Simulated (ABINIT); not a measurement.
# H (I4/mmm): Bethe-Salpeter spectra with ABINIT, part 3 of 3

Aim: the absorption spectrum of H (I4/mmm) with electron-hole interaction, and what each part of the kernel does.

ABINIT 10.8.3.22 (patched build); PBEsol and many-body steps on it, plane waves. Known limits of the many-body steps: not at the basis limit; bindings not settled in the k mesh.

So far. Step 12 (Empty states on the mesh, 8×8×8 mesh, 15 bands): On this mesh the gap is 9.508 eV.

### 14. Negative scissors

Level of this step: Bethe-Salpeter equation on PBEsol with a scissors shift, plane waves, norm-conserving pseudopotentials (ABINIT).

Contents of run.abi:

```
acell 3*1.0 Angstrom
rprim 
  -2.159025810000 2.159025810000 1.853359060000
  2.159025810000 -2.159025810000 1.853359060000
  2.159025810000 2.159025810000 -1.853359060000
ntypat 1
znucl 1
natom 2
typat 1 1
xred 
  0.899945560000 0.899945560000 0.000000000000
  0.100054440000 0.100054440000 0.000000000000
pp_dirpath "pseudos"
pseudos "H.upf"
ecut 32
ngkpt 6 6 6
nshiftk 1
shiftk 0 0 0
kptopt 1
chksymbreak 0
istwfk *1
occopt 1
irdwfk 1
optdriver 99
bs_calctype 1
mbpt_sciss -3.0 eV
bs_loband 1
nband 3
bs_exchange_term 1
bs_coulomb_term 11
bs_coupling 0
bs_algorithm 1
bs_freq_mesh 0 10 0.1 eV
zcut 0.15 eV
ecuteps 3.6
ecutwfn 16
inclvkb 2
irdscr 1
indata_prefix "in"
outdata_prefix "out"
tmpdata_prefix "tmp"
```

Launch:

```sh
$ abinit run.abi > log
```

Numbers of over 12 decimals in the logs are rounded to 6 here.

Log:

```text
.Version 10.8.3.22 of ABINIT. v10.8.2 released Aug 2026.

 Symmetries : space group I4/m m m (#139); Bravais tI (body-center tetrag.)
[... echo of the input left out ...]
== DATASET  1 ==================================================================
-   mpi_nproc: 1, omp_nthreads: -1 (-1 if OMP is not activated)

--- !DatasetInfo
iteration_state: {dtset: 1, }
dimensions: {natom: 2, nkpt: 30, mband: 3, nsppol: 1, nspinor: 1, nspden: 1, mpw: 758, }
cutoff_energies: {ecut:  16.0, pawecutdg:  -1.0, }
electrons: {nelect:   2.00000000E+00, charge:   0.00000000E+00, occopt:   1.00000000E+00, tsmear:   1.00000000E-02, }

 Exciton: Calculation of dielectric properties by solving the Bethe-Salpeter equation
 in frequency domain and reciprocal space on a transitions basis set.
 Based on a program developed by L. Reining, V. Olevano, F. Sottile,
 S. Albrecht, and G. Onida. Incorporated in ABINIT by M. Giantomassi.

.Using double precision arithmetic ; gwpc =  8

[... cell and pseudopotentials left out ...]
--------------------------------------------------------------------------------

 ==== K-mesh for the wavefunctions ====
 Number of points in the irreducible wedge :    30
[... list of points left out ...]
 Together with 16 symmetry operations and time-reversal symmetry
 yields   216 points in the full Brillouin Zone.

 ==== Q-mesh for the screening function ====
 Number of points in the irreducible wedge :    30
[... list of points left out ...]
 Together with 16 symmetry operations and time-reversal symmetry
 yields   216 points in the full Brillouin Zone.

 vcoul_init : cutoff-mode = AUXILIARY_FUNCTION
 q-points for optical limit:   1
     1)      0.000010    0.000020    0.000030
 setmesh: FFT mesh size selected  =    15x   15x   15
[...]
average of density, n =  0.008575
 r_s =    3.0308
 omega_plasma =    8.9324 [eV]

. Writing resonant excitonic Hamiltonian on file out_BSR; file size=   0.00 [Gb].
 Direct diagonalization of the resonant excitonic Hamiltonian, Matrix size= 432
. Using LAPACK sequential version.
 Excitonic eigenvalues in eV up to n=   32
   3.12860   4.23936   4.33081   4.45093   4.52113   4.82607   4.86564   4.90574
   4.96063   4.99473   5.01559   5.07370   5.08067   5.16037   5.19831   5.25714
   5.26473   5.28667   5.32306   5.33034   5.34833   5.35711   5.36033   5.37470
   5.38022   5.39488   5.39665   5.42855   5.43531   5.44435   5.44788   5.46229

 First excitonic eigenvalue=    3.13 [eV]
 Last  excitonic eigenvalue=   13.50 [eV]

 GW  direct gap       6.66  0.00 [eV]
 EXC direct gap       3.13  0.00 [eV]
 EXC binding energy   3.53  0.00 [eV]

 Excitonic eigenvalues up to the GW energy gap [eV]
  1 (  3.13  0.00)
  2 (  4.24  0.00)
  3 (  4.33  0.00)
[...]
143 (  6.62  0.00)
144 (  6.66  0.00)

 Macroscopic dielectric function:
 omega [eV] <KS_RPA_nlf>  <GW_RPA_nlf>  <BSE>
   0.0000   1.3073   0.0000   1.4198   0.0000   1.6769   0.0000
   0.1000   1.3073   0.0001   1.4199   0.0002   1.6772   0.0011
   0.2000   1.3074   0.0001   1.4201   0.0004   1.6783   0.0022
[...]
0.8000   1.3089   0.0006   1.4240   0.0016   1.7014   0.0098
   0.9000   1.3093   0.0007   1.4251   0.0018   1.7084   0.0113

 Writing KS-RPA macroscopic dielectric function without local fields to file: out_RPA_NLF_MDF
 Writing GW-RPA macroscopic dielectric function without local fields to file: out_GW_NLF_MDF
 Writing EXC Macroscopic dielectric function to file: out_EXC_MDF

== END DATASET(S) ==============================================================
================================================================================

 -outvars: echo values of variables after computation  --------
           etotal      0.0000000000E+00
            nband           3
             nkpt          30
          spgroup         139
 [... the other variables as echoed above ...]

 Calculation completed.
```

It took 7.9 s on 1 MPI rank of Intel Xeon 6975P-C (Granite Rapids), shared host; peak memory 0.07 GiB.

The run ended normally, though the input holds a fault or crude settings.

The fault put into this input: negative scissors.

### 15. The runs together

Times are wall times on 1 MPI rank of Intel Xeon 6975P-C (Granite Rapids), shared host, good to a factor of about two.

```csv
run,mesh,transitions,broadening (eV),direct gap (eV),lowest state (eV),binding (eV),mesh cell's term (eV),tallest peak (eV),height,time
excitons,6×6×6,648,0.15,15.958,12.401,3.557,1.627,12.40,2.05,13 s
triplet (no exchange term),6×6×6,432,0.15,15.958,11.351,4.607,1.627,-,-,9.3 s
beyond Tamm-Dancoff,6×6×6,432,0.15,15.958,12.400,3.558,1.627,12.40,1.90,13 s
RPA with local fields (no direct term),6×6×6,648,0.15,15.958,-,-,-,17.70,1.41,1.2 s
model screening,6×6×6,648,0.15,15.958,-,-,1.627,12.50,2.20,15 s
shifted k mesh (6×6×6),6×6×6,648,0.15,16.043,-,-,1.627,11.40,5.27,16 s
"denser, shifted k mesh (8×8×8)",8×8×8,1536,0.15,16.006,-,-,1.220,11.50,5.29,94 s
```

### 16. What came out

| Item | Value |
| --- | --- |
| excitons | lowest state 12.401 eV |
| triplet (no exchange term) | lowest state 11.351 eV |
| beyond Tamm-Dancoff | lowest state 12.400 eV |
| RPA with local fields (no direct term) | tallest peak 17.7 eV |
| model screening | tallest peak 12.5 eV |
| shifted k mesh (6×6×6) | tallest peak 11.4 eV |
| denser, shifted k mesh (8×8×8) | tallest peak 11.5 eV |

On the 6×6×6 mesh the lowest exciton lies at 12.401 eV, 3.557 eV below the direct gap; one cell of the mesh carries a screened Coulomb term of 1.63 eV by a cubic estimate, rough for this lattice, so this binding is not shown settled. Triplet (no exchange term), against «excitons (6×6×6)»: the lowest state moves by −1.050 eV (keys changed: nband, bs_exchange_term and bs_freq_mesh). Triplets are dark. Beyond Tamm-Dancoff, against «excitons (6×6×6)»: the lowest state stays within 0.01 eV (keys changed: nband, bs_coupling and bs_freq_mesh). RPA with local fields (no direct term), against «excitons (6×6×6)»: the tallest peak goes from 12.40 eV to 17.70 eV (keys changed: bs_coulomb_term, bs_algorithm, bs_haydock_niter and bs_haydock_tol). Model screening, against «excitons (6×6×6)»: the tallest peak goes from 12.40 eV to 12.50 eV (keys changed: bs_coulomb_term, bs_algorithm, irdscr, mdf_epsinf, irdden, bs_haydock_niter and bs_haydock_tol). Shifted k mesh (6×6×6), against «model screening (6×6×6)»: the tallest peak goes from 12.50 eV to 11.40 eV (keys changed: shiftk, kptopt and ecuteps). Denser, shifted k mesh (8×8×8), against «shifted k mesh (6×6×6)»: the tallest peak goes from 11.40 eV to 11.50 eV (keys changed: ngkpt). For «beyond Tamm-Dancoff» the program prints the energy to 0.01 eV alone, so further digits and smaller shifts mean nothing. A rigid shift treats all transitions alike. In the G0W0 table the openings from the upper filled bands to the empty bands at the same k run from +5.78 to +7.24 eV (median +6.23), where the shift is +6.30 eV, so peaks stand off by such differences. Lines within a few meV of each other can be one level split by numerical noise, or distinct levels. Screening is static and electronic alone, and only transitions inside the band window count.

[Paths, hosts, dates, memory and timing lines, banners, echoed tables and standing remarks are left out of the program output.]

[Logs are printed without paths, hosts, clocks, repeated set-up lines and the standing remarks that a program may print on its own settings, such as how far it seeks lower states.]

[Runs of the session that timed out or met a known fault of the program may be left out.]

[Hosts, paths, dates, database ids (printed as entryN), source tags and the programs' standing remarks are cut or masked in the printed files.]

[G0W0 gaps are taken among the corrected bands and points alone; a level outside them can change the order at an edge.]

[Where the unnamed code stands beside ABINIT at settings called matched, ABINIT's density can come from a denser mesh and the files from another edition; pairs whose starting gaps differed by over 0.03 eV were left out, so agreement reads better than it is.]
